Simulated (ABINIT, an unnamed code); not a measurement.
# BAs (P6_3mc): Bethe-Salpeter spectra with ABINIT, part 2 of 2

Wanted: excitons and ε₂ of BAs (P6_3mc), with cost.

ABINIT 10.8.3 and the unnamed code; LDA and many-body steps on it, plane waves. Known limits of the many-body steps: not at the basis limit; no spin-orbit coupling; coarse k mesh; bindings not settled in the k mesh.

So far. Step 12 (Empty states on the mesh, 6×6×4 mesh, 42 bands): On this mesh the gap is 1.303 eV.

**13. Denser, shifted k mesh (6×6×4)**

This step: Bethe-Salpeter equation on LDA with a scissors shift, plane waves, norm-conserving pseudopotentials.

File run.abi:

```
acell 3*1.0 Angstrom
rprim 
  3.390934005812 -0.000000000003 0.000000000000
  -1.695467002904 2.936634991591 0.000000000000
  0.000000000000 0.000000000000 5.609546000000
ntypat 2
znucl 5 33
natom 4
typat 1 1 2 2
xred 
  0.333333333333 0.666666666667 0.374676000000
  0.666666666667 0.333333333333 0.874676000000
  0.333333333333 0.666666666667 0.000323000000
  0.666666666667 0.333333333333 0.500323000000
pp_dirpath "pseudos"
pseudos "B.upf, As.upf"
ecut 44
ngkpt 6 6 4
nshiftk 1
shiftk 0.11 0.21 0.31
kptopt 3
chksymbreak 0
istwfk *1
occopt 1
irdwfk 1
optdriver 99
bs_calctype 1
mbpt_sciss 0.391 eV
bs_loband 22
nband 33
bs_exchange_term 1
bs_coulomb_term 21
bs_coupling 0
bs_algorithm 2
bs_freq_mesh 0 9 0.05 eV
zcut 0.15 eV
ecuteps 3
ecutwfn 22
inclvkb 2
mdf_epsinf 9.7
irdden 1
bs_haydock_niter 300
bs_haydock_tol -0.02 0
indata_prefix "in"
outdata_prefix "out"
tmpdata_prefix "tmp"
```

The run is started by

```
OMP_NUM_THREADS=1 mpirun -n 4 abinit run.abi > log
```

Numbers from this step:

| Quantity | Value |
| --- | --- |
| direct gap of the transition levels | 2.743 eV |
| transitions in the window | 5040 |
| Coulomb term of one mesh cell | 0.2105 eV |

Mean over the three Cartesian directions of q; broadening 0.15 eV; transition window only. Limits: finite bands, cutoff and mesh; no spin-orbit coupling; exciton not shown settled in the k mesh. Table of ε₂ by photon energy; read off at these points:

```tsv
photon energy (eV)	BSE	no electron-hole interaction	Kohn-Sham, no shift
0.000	0	0	0
0.250	0.0287	0.0200	0.0253
0.500	0.0585	0.0406	0.0514
0.750	0.0903	0.0624	0.0794
1.000	0.126	0.0861	0.110
1.250	0.166	0.113	0.146
1.500	0.215	0.143	0.189
1.750	0.275	0.180	0.242
2.000	0.354	0.225	0.313
2.250	0.465	0.283	0.418
2.500	0.642	0.364	0.594
2.750	0.954	0.494	0.986
3.000	1.78	0.726	2.05
3.250	3.46	1.38	3.35
3.500	5.69	2.43	3.65
3.750	5.77	3.75	4.19
4.000	9.50	3.58	7.52
4.250	16.6	5.64	11.3
4.500	23.3	8.76	15.2
4.750	33.7	12.7	25.2
4.900	36.9	15.4	29.5
5.000	36.6	19.1	30.6
5.250	28.3	28.6	27.7
5.400	23.7	30.6	26.1
5.500	21.9	29.6	25.2
5.750	18.9	26.5	22.1
6.000	15.6	24.3	18.0
6.250	11.9	20.4	15.2
6.500	9.88	16.3	12.6
6.750	8.50	13.8	10.6
7.000	7.54	11.7	10.1
7.250	6.64	10.3	8.81
7.500	5.77	9.64	7.55
7.750	4.98	8.25	6.66
8.000	4.26	7.17	5.49
8.250	3.66	6.15	5.42
8.500	3.78	5.28	4.98
8.750	3.11	5.47	3.88
9.000	2.43	4.52	3.11
```

**14. Screening cutoff above the file's**

run.abi, as its differences from that of step 13:

```diff
@@ -17,6 +17,6 @@
 ecut 44
-ngkpt 6 6 4
+ngkpt 3 3 2
 nshiftk 1
-shiftk 0.11 0.21 0.31
-kptopt 3
+shiftk 0 0 0
+kptopt 1
 chksymbreak 0
@@ -28,17 +28,14 @@
 mbpt_sciss 0.391 eV
-bs_loband 22
-nband 33
+bs_loband 23
+nband 30
 bs_exchange_term 1
-bs_coulomb_term 21
+bs_coulomb_term 11
 bs_coupling 0
-bs_algorithm 2
-bs_freq_mesh 0 9 0.05 eV
+bs_algorithm 1
+bs_freq_mesh 0 5 0.05 eV
 zcut 0.15 eV
-ecuteps 3
+ecuteps 13.2
 ecutwfn 22
 inclvkb 2
-mdf_epsinf 9.7
-irdden 1
-bs_haydock_niter 300
-bs_haydock_tol -0.02 0
+irdscr 1
 indata_prefix "in"
```

The run ended normally, though the input holds a fault or crude settings.

The fault put into this input: screening cutoff above the file's.

**15. The runs together**

```tsv
run	mesh	transitions	broadening (eV)	direct gap (eV)	lowest state (eV)	binding (eV)	mesh cell's term (eV)	tallest peak (eV)	height
excitons	3×3×2	630	0.15	2.419	2.169	0.250	0.290	4.75	79.8
triplet (no exchange term)	3×3×2	540	0.15	2.419	2.115	0.304	0.290	-	-
beyond Tamm-Dancoff	3×3×2	540	0.15	2.419	2.170	0.249	0.290	4.75	75.3
model screening	3×3×2	630	0.15	2.419	-	-	0.421	4.65	76.7
denser, shifted k mesh (6×6×4)	6×6×4	5040	0.15	2.743	-	-	0.210	4.90	36.9
denser, shifted k mesh (6×6×4)	6×6×4	5040	0.15	2.743	-	-	0.210	4.90	36.9
```

**16. Outcome**

| Property | Result |
| --- | --- |
| excitons | lowest state 2.169 eV (not settled in the k mesh) |
| triplet (no exchange term) | lowest state 2.115 eV (not settled in the k mesh) |
| beyond Tamm-Dancoff | lowest state 2.170 eV (not settled in the k mesh) |
| model screening | tallest peak 4.7 eV |
| denser, shifted k mesh (6×6×4) | tallest peak 4.9 eV |
| denser, shifted k mesh (6×6×4) | tallest peak 4.9 eV |

In words: On the 3×3×2 mesh the lowest exciton lies at 2.169 eV, 0.250 eV below the direct gap; one cell of the mesh carries a screened Coulomb term of 0.29 eV by a cubic estimate, rough for this lattice, so this binding is not shown settled. That state is dark or weak; the first strong one lies at 2.922 eV. Bindings below are those of the lowest state. The rigid shift leaves the direct gap −0.28 eV from the G0W0 value, so all exciton energies with it are off by about as much; bindings are little touched. Triplet (no exchange term), against «excitons (3×3×2)»: the lowest state moves by −0.054 eV (keys changed: nband, bs_exchange_term and bs_freq_mesh). Triplets are dark. Beyond Tamm-Dancoff, against «excitons (3×3×2)»: the lowest state stays within 0.01 eV (keys changed: nband, bs_coupling and bs_freq_mesh). Model screening, against «excitons (3×3×2)»: the tallest peak goes from 4.75 eV to 4.65 eV (keys changed: bs_coulomb_term, bs_algorithm, irdscr, mdf_epsinf, irdden, bs_haydock_niter and bs_haydock_tol). Denser, shifted k mesh (6×6×4), against «model screening (3×3×2)»: the tallest peak goes from 4.65 eV to 4.90 eV (keys changed: ngkpt, shiftk, kptopt, bs_freq_mesh and ecuteps). Denser, shifted k mesh (6×6×4), against «denser, shifted k mesh (6×6×4)»: the tallest peak stays. For «beyond Tamm-Dancoff» the program prints the energy to 0.01 eV alone, so further digits and smaller shifts mean nothing. A rigid shift treats all transitions alike. In the G0W0 table the openings from the upper filled bands to the empty bands at the same k run from +0.67 to +1.22 eV (median +0.79), where the shift is +0.39 eV, so peaks stand off by such differences. Lines within a few meV of each other can be one level split by numerical noise, or distinct levels. Screening is static and electronic alone, and only transitions inside the band window count. The 3×3×2 mesh is coarse for this cell, which bears on the long-range parts of exchange and screening. The many-body steps are scalar-relativistic: spin-orbit coupling is not in them.

[Paths, hosts, dates, memory and timing lines, banners, echoed tables and standing remarks are left out of the program output.]

[Logs are printed without paths, hosts, clocks, repeated set-up lines and the standing remarks that a program may print on its own settings, such as how far it seeks lower states.]

[Runs of the session that timed out or met a known fault of the program may be left out.]

[Hosts, paths, dates, database ids (printed as entryN), source tags and the programs' standing remarks are cut or masked in the printed files.]

[G0W0 gaps are taken among the corrected bands and points alone; a level outside them can change the order at an edge.]

[Where the unnamed code stands beside ABINIT at settings called matched, ABINIT's density can come from a denser mesh and the files from another edition; pairs whose starting gaps differed by over 0.03 eV were left out, so agreement reads better than it is.]
